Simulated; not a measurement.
# PbSe (Clausthalite, Fm-3m): modes against biaxial strain in the (111) plane, part 3 of 3

Aim: how do the optical modes of PbSe (Clausthalite, Fm-3m) shift and split under this strain?

DFT PBE, scalar-relativistic, plane waves, PAW; PAW set soft_1.

So far, mean static dielectric tensor (ions relaxed, fixed cell): step 4 (zone-centre response at rest) 364.

In doubt: the program warns that the response may not be converged on this k-mesh (in some of the runs), which bears on the force constants and all frequencies.

## (8) Zone-centre modes of the member: biaxial strain of +4 % in the (111) plane

The zone-centre modes follow for biaxial strain of +4 % in the (111) plane.

Contents of input.yaml:

```yaml
crystal:
  lattice:
    - [-0.1673605034, 3.0658942275, 3.0658942275]
    - [3.0658942275, -0.1673605034, 3.0658942275]
    - [3.0658942275, 3.0658942275, -0.1673605034]
  atoms:
    - { symbol: Se, position: [0.5, 0.5, 0.5] }
    - { symbol: Pb, position: [0.0, 0.0, 0.0] }
kpoints:
  mp_grid: { grid: [16, 16, 16] }
hamiltonian:
  xc: pbe
  pseudopotentials: { kind: paw, paw: { folder: soft_1 } }
scf:
  occupations: { method: gaussian, width: 0.02 }
output:
  eigenvalues: true
phonons:
  method: dfpt
```

Launch:

```bash
$ dft run input.yaml --threads 4 --pin off --max-ram 10240MiB --backend cpu --events-out ev --progress --plain --runs-dir out
```

Numbers of over 12 decimals in the logs are rounded to 6 here.

What it wrote:

```text
[...]
Crystal: 2 atoms, lattice volume = 62.352 Å³
Basis set: ecut = 420 eV, 1217 PW (Γ), exchange–correlation on 60×60×60 points (8 copies of the dense FFT grid, shifted against one another)
Bands: 19, of which v1, the nominal top of the filled ones, is band 15 counted from 1 (14 counted from 0)
Symmetry: 12 space group operations
k-points: 1098 of 4096 (irreducible under 2 space group operations, time reversal used)
[...]
k-point 1: bands = [... 11 lower, 1.0982, 5.9896, 6.0350, 6.5159, 11.8524, 12.0311, 12.0823, 14.0939]
  k-point 2: bands = [... 11 lower, 0.8788, 6.0299, 6.1963, 6.5223, 11.2312, 11.6669, 11.6720, 14.1469]
  k-point 1097: bands = [... 11 lower, -0.4936, 6.3158, 6.3158, 7.2961, 7.8155, 9.1461, 9.1461, 16.2557]
[...]
ASR residual: 1.684e-4 → 0.000e0 eV/Å²; symmetrization residual: 1.116e-5 eV/Å²
  ASR residual per site (eV/Å²): 8.27e-5 1.68e-4
  Γ frequencies (cm⁻¹): -46.33 -46.33 0.00 0.00 0.00 35.07
[...]
[key lines of the parts left out:]
SCF converged after 9 iterations
Free energy (F): -17379.012441 eV
Fermi energy:    7.755268 eV
```

It took 75 s on 4 threads of Arm Neoverse V2, shared host; peak memory 3.4 GiB; 4.8 min of CPU time.

Numbers from this step:

```
sum-rule residual before enforcement                    : 1.68e-4 eV/Å²
highest optical mode at the zone centre (no LO-TO term) : 35.07 cm⁻¹
lowest optical zone-centre mode                         : -46.33 cm⁻¹
```

Without the LO-TO term. Patterns of degenerate modes are one choice out of their space. The modes at Γ (shares of kinetic energy by element, %) (negative means imaginary):

```
mode  frequency (cm⁻¹)  symmetry  Se %  Pb %
   1             -46.3        Eu    72    28
   2             -46.3        Eu    72    28
   3               0.0  acoustic    28    72
   4               0.0  acoustic    28    72
   5               0.0  acoustic    28    72
   6              35.1       A2u    72    28
```

Displacements in mode 2 (-46.3 cm⁻¹), the largest set to 1:
```
Se1  1.00 -0.50 -0.50
Pb2 -0.38  0.19  0.19
```

Displacements in mode 6 (35.1 cm⁻¹), the largest set to 1:
```
Se1  1.00  1.00  1.00
Pb2 -0.38 -0.38 -0.38
```

Without the LO-TO term the lowest optical mode is imaginary, 46.3i cm⁻¹, so the energy falls along it, and the highest lies at 35.1 cm⁻¹.

## (9) All members side by side

The members are set side by side, also those not shown above.

Stress is positive in compression; energies are extrapolated to zero smearing, and E0 is that at rest; the axis is the normal of the plane; imaginary frequencies occur in the series; members with a gap under 0.05 eV are left out; the edges not held and the atoms are relaxed in each cell. State of the crystal along the series:

```
strain (%)  in-plane stress (GPa)  free strain along [111] (%)  E - E0 (meV/atom)  gap on mesh (eV)  ε∞ along the axis  ε∞ across the axis, mean  ε0 along the axis  ε0 across the axis, mean  largest Born charge in size, a third of the trace (e)
        -2                  1.461                        2.023              5.404            0.1328                  -                         -                  -                         -                                                      -
        -1                 0.7145                        1.013              1.334            0.2948              21.01                     20.14                468                     211.8                                                  4.818
         0               0.004049                            0                  0            0.4402              20.04                     20.04              364.2                     364.2                                                  4.815
         1                -0.6732                       -1.011              1.275            0.3555              19.23                        20              300.4                      1600                                                  4.811
         2                  -1.32                       -2.016              5.024            0.2757               18.5                     20.03                  -                         -                                                  4.809
         3                 -1.928                       -3.039              11.12            0.1984              17.84                     20.11                  -                         -                                                  4.809
         4                 -2.502                       -4.075              19.42            0.1239                  -                         -                  -                         -                                                      -
```

Without the LO-TO term; optical modes are counted from below at rest and tracked from member to member by their patterns, and modes that stay within 0.3 cm⁻¹ of each other stand once; labels, where given, are those at rest; imaginary frequencies occur in the series; members with a gap under 0.05 eV are left out; the edges not held and the atoms are relaxed in each cell. Optical modes along the series:

```
strain (%)  optical mode 1 T1u, doublet (cm⁻¹)  optical mode 2 T1u, singlet (cm⁻¹)
        -2                               48.44                               25.13
        -1                               40.96                               28.58
         0                               31.06                               31.06
         1                                14.7                               32.79
         2                              -23.66                               33.88
         3                              -36.73                               34.65
         4                              -46.33                               35.07
```

Value and slope at zero strain of a cubic (a lower polynomial where under five rows exist) through the rows within 2 % of rest. Slopes at rest:

```
                       mode  frequency (cm⁻¹)  shift per percent of strain (cm⁻¹)  shift per GPa of compressive stress (cm⁻¹)
optical mode 2 T1u, singlet              31.1                                2.08                                          -3
```

## (10) Outcome

| Property | Result |
| --- | --- |
| members | 7 |
| highest optical mode at the zone centre (no LO-TO term), at rest | 31.06 cm⁻¹ |
| biaxial modulus in the (111) plane | 69.3 GPa |
| optical mode 2 T1u, singlet, shift per percent | 2.08 cm⁻¹ |

In words: The stress changes by 0.69 GPa for each percent, a biaxial modulus of 69 GPa in the (111) plane. For each percent the free edge responds with -1.01 %. The strain lowers the symmetry: the level at 31.1 cm⁻¹ splits, into -46.3 and 35.1 cm⁻¹ at +4 %. Within 2 % of rest optical mode 2 T1u, singlet bends away from a straight line, so a single slope holds only near rest. A mode is imaginary at strain (%) 2, 3 and 4, where this structure is not a minimum. The gap on the mesh falls to 0.12 eV within the series; members under 0.15 eV ran without the field response. At strain (%) -4 and -3 the gap on the mesh is under 0.05 eV, where mesh and smearing no longer suit, so these members are left out. With the field response the log warns that the k mesh is coarse for the force constants too, so the frequencies are to be taken as unconverged. These are harmonic frequencies at zero temperature: anharmonic shifts, linewidths and thermal expansion are left out. Spin-orbit coupling is left out, which can matter for the heavy elements here. Only the zone centre was solved, so an instability at another wavevector cannot show here.

[Logs are printed without paths, hosts, clocks, repeated set-up lines and the standing remarks that a program may print on its own settings, such as how far it seeks lower states.]

[Hosts, paths, dates, database ids (printed as entryN), source tags and the programs' standing remarks are cut or masked in the printed files.]
